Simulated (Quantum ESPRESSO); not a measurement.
**Collinear magnetic orders of CrPdO2 with Quantum ESPRESSO**

Wanted: the moments of CrPdO2 and the energy of each order that was tried.

Main program and level: Quantum ESPRESSO 7.5; PBEsol; plane waves with GBRV 1.5 PBEsol potentials, no spin-orbit coupling.

**What experiment says.**

“Magnetic structure of the conductive triangular-lattice antiferromagnet PdCrO2” (2014, arxiv:1403.2804) reports for PdCrO2, delafossite, by single-crystal neutron diffraction, magnetic refinement (NaCl-flux-grown single crystal, zero field, 2 K): moment (ordered moment per Cr, 120-degree structure models (3) and (4)) 2.2 μB [model-dependent refined moment; no uncertainty given; coplanar and non-coplanar models …].

### Step 1. The starting structure

The structure is trigonal, space group R-3m (No. 166). The conventional cell has a = 2.944 Å, b = 2.944 Å, c = 18.058 Å, α = 90.00°, β = 90.00°, γ = 120.00°. Nearest to Cr lie 6 O at 1.97 Å. Nearest to Pd lie 2 O at 2.01 Å. O has 3 Cr at 1.97 Å and 1 Pd at 2.01 Å nearest. Farther neighbours and most contacts between anions are not listed.

The cell comes from Materials Project 2023-11-01, a database of computed structures, and need not be the stable phase.

### Step 2. Start 1: ferro +

The signs are those of the starting moments on the seeded atoms, the atoms that are given a moment.

Contents of pw.in:

```
&CONTROL
  calculation = 'scf'
  prefix = 'pwscf'
  outdir = './tmp'
  pseudo_dir = './pseudo'
  disk_io = 'nowf'
/
&SYSTEM
  ibrav = 0
  nat = 4
  ntyp = 3
  ecutwfc = 40
  ecutrho = 280
  nbnd = 31
  occupations = 'smearing'
  smearing = 'fd'
  degauss = 0.00367493
  nspin = 2
  starting_magnetization(1) = 0.2143
  starting_magnetization(2) = 0
  starting_magnetization(3) = 0
/
&ELECTRONS
  conv_thr = 8d-09
  electron_maxstep = 150
  mixing_beta = 0.3
/
ATOMIC_SPECIES
Cr     51.9961 cr_pbesol_v1.5.uspp.F.UPF
Pd    106.4200 pd_pbesol_v1.4.uspp.F.UPF
O      15.9990 o_pbesol_v1.2.uspp.F.UPF
CELL_PARAMETERS angstrom
   1.4720562901    0.8498920953    6.0193976397
  -1.4720562901    0.8498920953    6.0193976397
   0.0000000000   -1.6997841907    6.0193976397
ATOMIC_POSITIONS crystal
Cr      0.5000000000    0.5000000000    0.5000000000
Pd      0.0000000000    0.0000000000    0.0000000000
O       0.8886740900    0.8886740900    0.8886740900
O       0.1113259100    0.1113259100    0.1113259100
K_POINTS automatic
8 8 8 0 0 0
```

Launch:

```sh
OMP_NUM_THREADS=1 mpirun -n 4 pw.x -nk 4 -in pw.in > pw.out
```

Output:

```text
Program PWSCF v.7.5 starts

     Message from routine setup:
     using ibrav=0 with symmetry is DISCOURAGED, use correct ibrav instead

     K-points division:     npool     =       4
     Subspace diagonalization in iterative solution of the eigenvalue problem:

     G-vector sticks info
     --------------------
     sticks:   dense  smooth     PW     G-vecs:    dense   smooth      PW
     Sum        1415     817    281                24079    10449    2169

     Using Slab Decomposition

     bravais-lattice index     =            0
     lattice parameter (alat)  =      11.8198  a.u.
     unit-cell volume          =     304.9222 (a.u.)^3
     number of atoms/cell      =            4
     number of atomic types    =            3
     number of electrons       =        42.00
     number of Kohn-Sham states=           31
     kinetic-energy cutoff     =      40.0000  Ry
     charge density cutoff     =     280.0000  Ry
     scf convergence threshold =      8.0E-09
     mixing beta               =       0.3000
     number of iterations used =            8  plain     mixing
     Exchange-correlation= SLA  PW   PSX  PSC
                           (   1   4  10   8   0   0   0)

     celldm(1)=  11.819843  celldm(2)=   0.000000  celldm(3)=   0.000000
     celldm(4)=   0.000000  celldm(5)=   0.000000  celldm(6)=   0.000000

     crystal axes: (cart. coord. in units of alat)
               a(1) = (   0.235349   0.135879   0.962366 )
               a(2) = (  -0.235349   0.135879   0.962366 )
               a(3) = (   0.000000  -0.271757   0.962366 )

     reciprocal axes: (cart. coord. in units 2 pi/alat)
               b(1) = (  2.124508  1.226585  0.346369 )
               b(2) = ( -2.124508  1.226585  0.346369 )
               b(3) = (  0.000000 -2.453171  0.346369 )

     PseudoPot. # 1 for Cr read from file:
     cr_pbesol_v1.5.uspp.F.UPF
     Pseudo is Ultrasoft + core correction, Zval = 14.0
     Generated by new atomic code, or converted to UPF format
     Using radial grid of  857 points,  6 beta functions with:
                l(1) =   0
                l(2) =   0
                l(3) =   1
                l(4) =   1
                l(5) =   2
                l(6) =   2
     Q(r) pseudized with  8 coefficients,  rinner =    0.950   0.950   0.950
                                                       0.950   0.950

     PseudoPot. # 2 for Pd read from file:
     pd_pbesol_v1.4.uspp.F.UPF
     Pseudo is Ultrasoft + core correction, Zval = 16.0
     Generated by new atomic code, or converted to UPF format
     Using radial grid of  887 points,  6 beta functions with:
                l(1) =   0
                l(2) =   0
                l(3) =   1
                l(4) =   1
                l(5) =   2
                l(6) =   2
     Q(r) pseudized with  8 coefficients,  rinner =    1.130   1.130   1.130
                                                       1.130   1.130

     PseudoPot. # 3 for O  read from file:
     o_pbesol_v1.2.uspp.F.UPF
     Pseudo is Ultrasoft + core correction, Zval =  6.0
     Generated by new atomic code, or converted to UPF format
     Using radial grid of  737 points,  5 beta functions with:
                l(1) =   0
                l(2) =   0
                l(3) =   1
                l(4) =   1
                l(5) =   2
     Q(r) pseudized with  8 coefficients,  rinner =    0.900   0.900   0.900
                                                       0.900   0.900

     atomic species   valence    mass     pseudopotential
     Cr               14.00    51.99610     Cr( 1.00)
     Pd               16.00   106.42000     Pd( 1.00)
     O                 6.00    15.99900     O ( 1.00)

     Starting magnetic structure
     atomic species   magnetization
     Cr              0.214
     Pd              0.000
     O               0.000

     12 Sym. Ops., with inversion, found

   Cartesian axes

     site n.     atom                  positions (alat units)
         1        Cr     tau(   1) = (   0.0000000  -0.0000000   1.4435488  )
         2        Pd     tau(   2) = (   0.0000000   0.0000000   0.0000000  )
         3        O      tau(   3) = (  -0.0000000  -0.0000000   2.5656888  )
         4        O      tau(   4) = (   0.0000000  -0.0000000   0.3214088  )

     number of k points=    65  Fermi-Dirac smearing, width (Ry)=  0.0037
                       cart. coord. in units 2pi/alat
        k(    1) = (   0.0000000   0.0000000   0.0000000), wk =   0.0019531
        k(    2) = (   0.0000000  -0.3066463   0.0432961), wk =   0.0117188
        k(    3) = (   0.0000000  -0.6132927   0.0865922), wk =   0.0117188
        k(    4) = (   0.0000000  -0.9199390   0.1298882), wk =   0.0117188
        k(    5) = (   0.0000000   1.2265854  -0.1731843), wk =   0.0058594
        [... 60 further k-points ...]

     Dense  grid:    24079 G-vectors     FFT dimensions: (  64,  64,  64)

     Smooth grid:    10449 G-vectors     FFT dimensions: (  48,  48,  48)

     Check: negative core charge=   -0.000005
     Generating pointlists ...
     new r_m :   0.1300 (alat units)  1.5370 (a.u.) for type    1
     new r_m :   0.1326 (alat units)  1.5671 (a.u.) for type    2
     new r_m :   0.1300 (alat units)  1.5370 (a.u.) for type    3

     Initial potential from superposition of free atoms

     starting charge      40.5000, renormalised to      42.0000

     negative rho (up, down):  3.949E-02 3.924E-02
     Starting wfcs are   30 randomized atomic wfcs +    1 random wfcs

     Self-consistent Calculation

     iteration #  1     ecut=    40.00 Ry     beta= 0.30
     Davidson diagonalization with overlap
     ethr =  1.00E-02,  avg # of iterations =  5.9

     negative rho (up, down):  3.737E-02 3.745E-02

     total energy              =    -421.36569837 Ry
     estimated scf accuracy    <      39.38790209 Ry

     total magnetization       =     1.54 Bohr mag/cell
     absolute magnetization    =     1.77 Bohr mag/cell

     iteration #  2     ecut=    40.00 Ry     beta= 0.30
     Davidson diagonalization with overlap
     ethr =  1.00E-02,  avg # of iterations =  4.2

     negative rho (up, down):  3.884E-02 3.917E-02

     total energy              =    -435.74385504 Ry
     estimated scf accuracy    <      82.05510957 Ry

     total magnetization       =     0.30 Bohr mag/cell
     absolute magnetization    =     0.34 Bohr mag/cell

     iteration #  3     ecut=    40.00 Ry     beta= 0.30
     Davidson diagonalization with overlap
     ethr =  1.00E-02,  avg # of iterations =  5.2

     negative rho (up, down):  3.898E-02 3.943E-02

     total energy              =    -439.84366625 Ry
     estimated scf accuracy    <      16.62795257 Ry

     total magnetization       =     0.00 Bohr mag/cell
     absolute magnetization    =     0.15 Bohr mag/cell

     [... further iterations left out ...]

     iteration # 25     ecut=    40.00 Ry     beta= 0.30
     Davidson diagonalization with overlap
     ethr =  1.00E-08,  avg # of iterations =  1.4

     negative rho (up, down):  3.895E-02 4.247E-02

     total energy              =    -438.59183634 Ry
     estimated scf accuracy    <       0.00000387 Ry

     total magnetization       =     2.85 Bohr mag/cell
     absolute magnetization    =     2.95 Bohr mag/cell

     iteration # 26     ecut=    40.00 Ry     beta= 0.30
     Davidson diagonalization with overlap
     ethr =  9.20E-09,  avg # of iterations =  1.0

     negative rho (up, down):  3.895E-02 4.247E-02

     total energy              =    -438.59183673 Ry
     estimated scf accuracy    <       0.00000016 Ry

     total magnetization       =     2.85 Bohr mag/cell
     absolute magnetization    =     2.95 Bohr mag/cell

     iteration # 27     ecut=    40.00 Ry     beta= 0.30
     Davidson diagonalization with overlap
     ethr =  3.87E-10,  avg # of iterations =  1.6

     negative rho (up, down):  3.895E-02 4.247E-02

     total energy              =    -438.59183676 Ry
     estimated scf accuracy    <       0.00000004 Ry

     total magnetization       =     2.85 Bohr mag/cell
     absolute magnetization    =     2.95 Bohr mag/cell

     iteration # 28     ecut=    40.00 Ry     beta= 0.30
     Davidson diagonalization with overlap
     ethr =  9.41E-11,  avg # of iterations =  1.4

     negative rho (up, down):  3.895E-02 4.247E-02

     Magnetic moment per site  (integrated on atomic sphere of radius R)
     atom   1 (R=0.130)  charge= 10.8949  magn=  2.2997
     atom   2 (R=0.133)  charge= 11.9878  magn=  0.0251
     atom   3 (R=0.130)  charge=  5.4535  magn= -0.0032
     atom   4 (R=0.130)  charge=  5.4535  magn= -0.0032

     End of self-consistent calculation

     Number of k-points >= 100: set verbosity='high' to print the bands.

     the Fermi energy is    13.1707 ev

!    total energy              =    -438.59183677 Ry
     estimated scf accuracy    <          5.7E-09 Ry
     smearing contrib. (-TS)   =      -0.00108353 Ry
     internal energy E=F+TS    =    -438.59075324 Ry

     The total energy is F=E-TS. E is the sum of the following terms:
     one-electron contribution =    -159.59393797 Ry
     hartree contribution      =     105.63381299 Ry
     xc contribution           =     -67.81875166 Ry
     ewald contribution        =    -316.81187661 Ry

     total magnetization       =     2.85 Bohr mag/cell
     absolute magnetization    =     2.95 Bohr mag/cell

     convergence has been achieved in  28 iterations

=------------------------------------------------------------------------------=
   JOB DONE.
=------------------------------------------------------------------------------=
```

It took 2.5 min on 4 MPI ranks of Arm Neoverse V2, shared host; peak memory 0.59 GiB; 9.9 min of CPU time.

Spin moment in the atom's sphere by atom:

| atom | spin moment in the atom's sphere (μB) |
| --- | --- |
| Cr1 | 2.30 |
| Pd2 | 0.03 |
| O3 | 0.00 |
| O4 | 0.00 |

This step gave:

| Quantity | Value |
| --- | --- |
| smearing term TS | 0.01474 eV |
| magnetization | 2.848 μB |
| absolute magnetization | 2.951 μB |
| final state | ferromagnetic |

### Step 3. Start 2: antiferro q=(0,1/2,1/2) +−

The cell is doubled to 8 atoms to hold this order. The wavevector q is in fractions of the reciprocal vectors of the crystal's primitive cell, as the cells of these inputs are built from it; moments change sign between cells as cos(2π q·R).

Contents of pw.in:

```
&CONTROL
  calculation = 'scf'
  prefix = 'pwscf'
  outdir = './tmp'
  pseudo_dir = './pseudo'
  disk_io = 'nowf'
/
&SYSTEM
  ibrav = 0
  nat = 8
  ntyp = 4
  ecutwfc = 40
  ecutrho = 280
  nbnd = 55
  occupations = 'smearing'
  smearing = 'fd'
  degauss = 0.00367493
  nspin = 2
  starting_magnetization(1) = 0.2143
  starting_magnetization(2) = -0.2143
  starting_magnetization(3) = 0
  starting_magnetization(4) = 0
/
&ELECTRONS
  conv_thr = 1.6d-08
  electron_maxstep = 150
  mixing_beta = 0.3
/
ATOMIC_SPECIES
Cr1    51.9961 cr_pbesol_v1.5.uspp.F.UPF
Cr2    51.9961 cr_pbesol_v1.5.uspp.F.UPF
Pd    106.4200 pd_pbesol_v1.4.uspp.F.UPF
O      15.9990 o_pbesol_v1.2.uspp.F.UPF
CELL_PARAMETERS angstrom
   1.4720562901    0.8498920953    6.0193976397
  -2.9441125802    1.6997841906   12.0387952794
  -1.4720562901   -0.8498920954   12.0387952794
ATOMIC_POSITIONS crystal
Cr1     0.5000000000    0.0000000000    0.5000000000
Cr2     0.5000000000    0.5000000000    0.5000000000
Pd      0.0000000000    0.0000000000    0.0000000000
Pd      0.0000000000    0.5000000000    0.0000000000
O       0.8886740900    0.0000000000    0.8886740900
O       0.8886740900    0.5000000000    0.8886740900
O       0.1113259100    0.0000000000    0.1113259100
O       0.1113259100    0.5000000000    0.1113259100
K_POINTS automatic
8 4 8 0 0 0
```

Output:

```text
     [... lines left out ...]
Program PWSCF v.7.5 starts
     [... lines left out ...]
     number of atoms/cell      =            8
     [... lines left out ...]
     number of electrons       =        84.00
     number of Kohn-Sham states=           55
     kinetic-energy cutoff     =      40.0000  Ry
     charge density cutoff     =     280.0000  Ry
     scf convergence threshold =      1.6E-08
     [... lines left out ...]
      4 Sym. Ops., with inversion, found
     [... lines left out ...]
     number of k points=    86  Fermi-Dirac smearing, width (Ry)=  0.0037
     [... lines left out ...]
     iteration # 21     ecut=    40.00 Ry     beta= 0.30
     [... lines left out ...]
[key lines of the parts left out:]
total energy              =    -877.18943411 Ry
total magnetization       =    -0.00 Bohr mag/cell
```

The job ended after 19 min (4 MPI ranks; peak memory 1.9 GiB).

Residual by cycle:

cycle, log10 residual and a bar from the least value:
```
        1        3.0 ##############################
        3        2.7 ############################
        4        2.5 ###########################
        6        1.4 #####################
        8        1.6 ######################
       10        1.1 ###################
       11        1.3 #####################
       13        0.2 ###############
       15       -0.6 ##########
       17       -1.2 #######
       18       -2.0 ###
       20       -2.5
```

The run was cut off at its time limit.

After 20 cycles the residual stands at 0.0028.

[end of part 1 of 2]

[Logs and program files are shortened in this print: banners, set-up blocks, solver, clock and traceback lines can be left out without a mark of their own.]

[Logs are printed without paths, hosts, clocks, repeated set-up lines and the standing remarks that a program may print on its own settings, such as how far it seeks lower states.]

[Hosts, paths, dates, database ids (printed as entryN), source tags and the programs' standing remarks are cut or masked in the printed files.]

[Where a cell is said to come from a database of computed structures, the database is the Materials Project.]
